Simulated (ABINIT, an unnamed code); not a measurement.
# Quasiparticle gap of MgF2 (Sellaite) in ABINIT

Wanted: ground state, empty states, screening and self-energy for MgF2 (Sellaite).

Method: PBE and many-body steps on it, plane waves, in ABINIT 10.8.3.

This is a report of a sequence of runs, with most program output left out.

## (1) The structure

Symmetry: P4_2/mnm, No. 136, tetragonal system. The conventional cell has a = 4.625 Å, b = 4.625 Å, c = 3.052 Å, α = 90.00°, β = 90.00°, γ = 90.00°. Nearest to Mg lie 6 F at 1.98 to 2.00 Å. F has 3 Mg at 1.98 to 2.00 Å nearest. Farther neighbours and most contacts between anions are not listed.

Structure file:

```cif
data_structure
_symmetry_space_group_name_H-M 'P 1'
_symmetry_Int_Tables_number 1
_cell_length_a 4.6250
_cell_length_b 4.6250
_cell_length_c 3.0520
_cell_angle_alpha 90.000
_cell_angle_beta 90.000
_cell_angle_gamma 90.000
_cell_volume 65.28
loop_
_atom_site_label
_atom_site_type_symbol
_atom_site_fract_x
_atom_site_fract_y
_atom_site_fract_z
_atom_site_occupancy
Mg1 Mg 0.00000 0.00000 0.00000 1
Mg2 Mg 0.50000 0.50000 0.50000 1
F3 F 0.30300 0.30300 0.00000 1
F4 F 0.19700 0.80300 0.50000 1
F5 F 0.69700 0.69700 0.00000 1
F6 F 0.80300 0.19700 0.50000 1
```

The cell and positions come from the Crystallography Open Database and are kept as given unless a step says otherwise.

## (2) Ground state

This step: ABINIT 10.8.3; DFT, PBE, plane waves, norm-conserving pseudopotentials.

The ground-state density comes first.

run.abi reads:

```
acell 3*1.0 Angstrom
rprim 
  4.625000000000 0.000000000000 0.000000000000
  0.000000000000 4.625000000000 0.000000000000
  0.000000000000 0.000000000000 3.052000000000
ntypat 2
znucl 12 9
natom 6
typat 1 1 2 2 2 2
xred 
  0.000000000000 0.000000000000 0.000000000000
  0.500000000000 0.500000000000 0.500000000000
  0.303000000000 0.303000000000 0.000000000000
  0.197000000000 0.803000000000 0.500000000000
  0.697000000000 0.697000000000 0.000000000000
  0.803000000000 0.197000000000 0.500000000000
pp_dirpath "pseudos"
pseudos "Mg.upf, F.upf"
ecut 38
ngkpt 4 4 6
nshiftk 1
shiftk 0 0 0
kptopt 1
chksymbreak 0
nband 31
occopt 1
tolvrs 1e-10
nstep 60
prtwf 0
optforces 0
optstress 0
indata_prefix "in"
outdata_prefix "out"
tmpdata_prefix "tmp"
```

The run is started by

```console
OMP_NUM_THREADS=1 mpirun -n 4 abinit run.abi > log
```

It took 38 s on 4 MPI ranks of Arm Neoverse V1, shared host; peak memory 0.35 GiB.

This step gave:

* total energy: -5927.9406 eV
* gap: 7.152 eV
* k of the valence top: 0, 0, 0
* k of the conduction bottom: 0, 0, 0
* least direct gap: 7.152 eV

The gap is direct, at Γ.

## (3) Bands along the symmetry lines

Levels along a band path, at the cheap level, show where the edges lie and whether the meshes to come will hold them.

run.abi reads:

```
acell 3*1.0 Angstrom
rprim 
  4.625000000000 0.000000000000 0.000000000000
  0.000000000000 4.625000000000 0.000000000000
  0.000000000000 0.000000000000 3.052000000000
ntypat 2
znucl 12 9
natom 6
typat 1 1 2 2 2 2
xred 
  0.000000000000 0.000000000000 0.000000000000
  0.500000000000 0.500000000000 0.500000000000
  0.303000000000 0.303000000000 0.000000000000
  0.197000000000 0.803000000000 0.500000000000
  0.697000000000 0.697000000000 0.000000000000
  0.803000000000 0.197000000000 0.500000000000
pp_dirpath "pseudos"
pseudos "Mg.upf, F.upf"
ecut 38
iscf -2
irdden 1
kptopt 0
nkpt 75
kpt 
  0.00000000 0.00000000 0.00000000
  0.00000000 0.06250000 0.00000000
  0.00000000 0.12500000 0.00000000
  0.00000000 0.18750000 0.00000000
  0.00000000 0.25000000 0.00000000
  0.00000000 0.31250000 0.00000000
  0.00000000 0.37500000 0.00000000
  0.00000000 0.43750000 0.00000000
  0.00000000 0.50000000 0.00000000
  0.06250000 0.50000000 0.00000000
  0.12500000 0.50000000 0.00000000
  0.18750000 0.50000000 0.00000000
  0.25000000 0.50000000 0.00000000
  0.31250000 0.50000000 0.00000000
  0.37500000 0.50000000 0.00000000
  0.43750000 0.50000000 0.00000000
  0.50000000 0.50000000 0.00000000
  0.43750000 0.43750000 0.00000000
  0.37500000 0.37500000 0.00000000
  0.31250000 0.31250000 0.00000000
  0.25000000 0.25000000 0.00000000
  0.18750000 0.18750000 0.00000000
  0.12500000 0.12500000 0.00000000
  0.06250000 0.06250000 0.00000000
  0.00000000 0.00000000 0.00000000
  0.00000000 0.00000000 0.06250000
  0.00000000 0.00000000 0.12500000
  0.00000000 0.00000000 0.18750000
  0.00000000 0.00000000 0.25000000
  0.00000000 0.00000000 0.31250000
  0.00000000 0.00000000 0.37500000
  0.00000000 0.00000000 0.43750000
  0.00000000 0.00000000 0.50000000
  0.00000000 0.06250000 0.50000000
  0.00000000 0.12500000 0.50000000
  0.00000000 0.18750000 0.50000000
  0.00000000 0.25000000 0.50000000
  0.00000000 0.31250000 0.50000000
  0.00000000 0.37500000 0.50000000
  0.00000000 0.43750000 0.50000000
  0.00000000 0.50000000 0.50000000
  0.06250000 0.50000000 0.50000000
  0.12500000 0.50000000 0.50000000
  0.18750000 0.50000000 0.50000000
  0.25000000 0.50000000 0.50000000
  0.31250000 0.50000000 0.50000000
  0.37500000 0.50000000 0.50000000
  0.43750000 0.50000000 0.50000000
  0.50000000 0.50000000 0.50000000
  0.43750000 0.43750000 0.50000000
  0.37500000 0.37500000 0.50000000
  0.31250000 0.31250000 0.50000000
  0.25000000 0.25000000 0.50000000
  0.18750000 0.18750000 0.50000000
  0.12500000 0.12500000 0.50000000
  0.06250000 0.06250000 0.50000000
  0.00000000 0.00000000 0.50000000
  0.00000000 0.50000000 0.00000000
  0.00000000 0.50000000 0.06250000
  0.00000000 0.50000000 0.12500000
  0.00000000 0.50000000 0.18750000
  0.00000000 0.50000000 0.25000000
  0.00000000 0.50000000 0.31250000
  0.00000000 0.50000000 0.37500000
  0.00000000 0.50000000 0.43750000
  0.00000000 0.50000000 0.50000000
  0.50000000 0.50000000 0.00000000
  0.50000000 0.50000000 0.06250000
  0.50000000 0.50000000 0.12500000
  0.50000000 0.50000000 0.18750000
  0.50000000 0.50000000 0.25000000
  0.50000000 0.50000000 0.31250000
  0.50000000 0.50000000 0.37500000
  0.50000000 0.50000000 0.43750000
  0.50000000 0.50000000 0.50000000
istwfk *1
nband 31
nbdbuf 2
tolwfr 1e-08
nstep 40
prtwf 0
prtvol 0
indata_prefix "in"
outdata_prefix "out"
tmpdata_prefix "tmp"
```

Elapsed: 54 s, on 4 MPI ranks; peak memory 0.43 GiB.

This step gave:

- gap: 7.152 eV
- k of the valence top: 0, 0, 0
- k of the conduction bottom: 0, 0, 0
- least direct gap: 7.152 eV

The gap is 7.152 eV, as in the run before at this level.

Electronic bands along the path, in eV, zero at the top of the highest filled band:

```csv
point,band 21,band 22,band 23,band 24,band 25,band 26,band 27,band 28
Γ,-0.74,-0.33,-0.33,0.00,7.15,12.31,12.31,13.82
halfway,-0.82,-0.81,-0.37,-0.14,7.89,11.31,12.70,13.96
X,-0.98,-0.98,-0.38,-0.38,9.55,9.55,13.56,13.56
halfway,-1.07,-1.07,-0.51,-0.51,10.04,10.04,12.75,12.75
M,-0.95,-0.95,-0.77,-0.77,11.25,11.25,11.34,11.34
halfway,-1.06,-0.89,-0.49,-0.27,8.53,11.69,11.76,13.78
Γ,-0.74,-0.33,-0.33,0.00,7.15,12.31,12.31,13.82
halfway,-1.61,-0.52,-0.52,-0.30,8.78,13.54,13.54,14.10
Z,-1.14,-1.14,-0.85,-0.85,11.88,11.88,15.02,15.02
halfway,-0.94,-0.94,-0.76,-0.76,12.17,12.17,14.51,14.51
R,-0.73,-0.73,-0.66,-0.66,12.79,12.79,13.49,13.49
halfway,-0.71,-0.71,-0.57,-0.57,12.95,12.95,13.52,13.52
A,-0.60,-0.60,-0.48,-0.48,13.36,13.36,13.38,13.38
halfway,-0.87,-0.76,-0.70,-0.69,12.36,12.45,14.29,14.54
Z,-1.14,-1.14,-0.85,-0.85,11.88,11.88,15.02,15.02
jump to X,-0.98,-0.98,-0.38,-0.38,9.55,9.55,13.56,13.56
halfway,-0.92,-0.92,-0.47,-0.47,10.71,10.71,14.62,14.62
R,-0.73,-0.73,-0.66,-0.66,12.79,12.79,13.49,13.49
jump to M,-0.95,-0.95,-0.77,-0.77,11.25,11.25,11.34,11.34
halfway,-0.69,-0.69,-0.63,-0.63,12.15,12.15,12.21,12.21
A,-0.60,-0.60,-0.48,-0.48,13.36,13.36,13.38,13.38
```

## (4) Empty states on the mesh, 4×4×4 mesh, 226 bands

The sums over transitions need many empty states on a uniform mesh; this step solves for them.

run.abi reads:

```
acell 3*1.0 Angstrom
rprim 
  4.625000000000 0.000000000000 0.000000000000
  0.000000000000 4.625000000000 0.000000000000
  0.000000000000 0.000000000000 3.052000000000
ntypat 2
znucl 12 9
natom 6
typat 1 1 2 2 2 2
xred 
  0.000000000000 0.000000000000 0.000000000000
  0.500000000000 0.500000000000 0.500000000000
  0.303000000000 0.303000000000 0.000000000000
  0.197000000000 0.803000000000 0.500000000000
  0.697000000000 0.697000000000 0.000000000000
  0.803000000000 0.197000000000 0.500000000000
pp_dirpath "pseudos"
pseudos "Mg.upf, F.upf"
ecut 38
ngkpt 4 4 4
nshiftk 1
shiftk 0 0 0
kptopt 1
chksymbreak 0
irdden 1
istwfk *1
nband 226
prtvol 0
optdriver 6
gwr_task "HDIAGO"
paral_kgb 0
occopt 1
indata_prefix "in"
outdata_prefix "out"
tmpdata_prefix "tmp"
```

It took 6.3 min on 4 MPI ranks; peak memory 5.5 GiB.

Numbers from this step:

* gap: 7.151 eV
* k of the valence top: 0, 0, 0
* k of the conduction bottom: 0, 0, 0
* least direct gap: 7.151 eV
* k points computed: 18
* lowest point of the top converged band, above the valence top: 113.2804 eV

On this mesh the gap is 7.151 eV.

## (5) Screening, 4×4×4 mesh, 218 bands, screening to 217.7 eV

The RPA dielectric matrix is built and inverted for each q.

This step: RPA screening on PBE, plane waves, norm-conserving pseudopotentials.

run.abi, as its differences from that of step 4:

```diff
@@ -24,10 +24,11 @@
 chksymbreak 0
-irdden 1
 istwfk *1
-nband 226
-prtvol 0
-optdriver 6
-gwr_task "HDIAGO"
-paral_kgb 0
 occopt 1
+irdwfk 1
+optdriver 3
+nband 218
+ecuteps 8
+inclvkb 2
+awtr 1
+symchi 1
 indata_prefix "in"
```

It took 13 min on 4 MPI ranks; peak memory 3.3 GiB.

This step gave:

- ε∞ with local fields, on this mesh, along the program's q direction: 1.946
- the same without local fields: 2.057
- plasma frequency: 31.84 eV
- plane waves in the screening matrix: 487

Local fields lower ε∞ by 5 %. On a Γ-centred mesh this coarse the value itself is usually too large, while a short band sum pulls it down.

## (6) Self-energy, 4×4×4 mesh, 218 bands, screening to 217.7 eV

The self-energy is evaluated for the states that the input lists, and the levels follow from it, in one-shot runs by the linearised quasiparticle equation.

This step: G0W0 on PBE, plane waves, norm-conserving pseudopotentials.

run.abi, as its differences from that of step 5:

```diff
@@ -27,8 +27,15 @@
 irdwfk 1
-optdriver 3
+optdriver 4
 nband 218
+gwcalctyp 0
+ecutsigx 38
+symsigma 1
+nkptgw 1
+kptgw 
+  0.0000000000 0.0000000000 0.0000000000
+bdgw 
+  22 27
 ecuteps 8
-inclvkb 2
-awtr 1
-symchi 1
+irdscr 1
+ppmodel 1
 indata_prefix "in"
```

Wall time 69 s (4 MPI ranks); peak memory 3.5 GiB; 4.6 min of CPU time.

This step gave:

```yaml
g0w0_gap_on_the_points_computed: 11.18 eV
starting_gap_on_the_mesh: 7.151 eV
k_of_the_valence_top: 0, 0, 0
k_of_the_conduction_bottom: 0, 0, 0
z_at_the_valence_top: 0.832
z_at_the_conduction_bottom: 0.899
least_direct_g0w0_gap_on_the_computed_points: 11.18 eV
```

The gap on the mesh goes from 7.15 eV to 11.18 eV, a correction of +4.03 eV.

Limits: finite bands, cutoff and mesh; coarse k mesh. v1 is the top filled band, c1 the lowest empty one. Levels before and after the correction, in eV, zero at the valence-band top of each column:

```csv
,conduction bottom,valence top
Kohn-Sham,7.15,0.00
G0W0,11.18,0.00
```

```csv
,level,energy (eV)
Kohn-Sham,Γ v3-v2,-0.328
Kohn-Sham,Γ v1,0.000
Kohn-Sham,Γ c1,7.152
Kohn-Sham,Γ c2-c3,12.305
G0W0,Γ v3-v2,-0.313
G0W0,Γ v1,0.000
G0W0,Γ c1,11.178
G0W0,Γ c2-c3,16.663
```

## (7) Where the time went

Times are wall times on 4 MPI ranks of Arm Neoverse V1, shared host, good to a factor of about two.

```csv
step,time,share,memory (GiB)
ground state,38 s,3 %,0.35
bands along the symmetry lines,54 s,4 %,0.43
empty states on the mesh,6.3 min,29 %,5.5
screening,13 min,59 %,3.3
self-energy,69 s,5 %,3.5
```

## (8) What came out

| Item | Value |
| --- | --- |
| PBE gap | 7.15 eV, direct |
| G0W0 gap on the mesh | 11.18 eV |
| GW settings | 4×4×4 mesh, 218 bands, screening to 217.7 eV, Godby-Needs plasmon pole |
| known limits | not at the basis limit; coarse k mesh |

G0W0 moves the gap on the mesh from 7.15 eV to 11.18 eV (+4.03 eV), with Z of 0.83 and 0.90 at the edges. Local fields lower the RPA ε∞ on this mesh from 2.06 to 1.95; a Γ-centred mesh this coarse tends to raise both, most where the direct gap is narrow, while a short band sum lowers them. Only 1 of the mesh's irreducible points was corrected, so a valley elsewhere could overtake. The dearest step here is «screening». Bands and cutoff are finite, so the gap is not at the basis limit. The miss can reach some tenths of an eV and take either sign; the mesh is an error of its own. In the G0W0 run levels were corrected at 1 k point alone, so a gap called «on the mesh» is the least over those, and an edge elsewhere would be missed. The 4×4×4 mesh is coarse for this cell, which bears on the long-range parts of exchange and screening.

[Paths, hosts, dates, memory and timing lines, banners, echoed tables and standing remarks are left out of the program output.]

[Logs are printed without paths, hosts, clocks, repeated set-up lines and the standing remarks that a program may print on its own settings, such as how far it seeks lower states.]

[Runs of the session that timed out or met a known fault of the program may be left out.]

[Hosts, paths, dates, database ids (printed as entryN), source tags and the programs' standing remarks are cut or masked in the printed files.]

[G0W0 gaps are taken among the corrected bands and points alone; a level outside them can change the order at an edge.]

[Where the unnamed code stands beside ABINIT at settings called matched, ABINIT's density can come from a denser mesh and the files from another edition; pairs whose starting gaps differed by over 0.03 eV were left out, so agreement reads better than it is.]
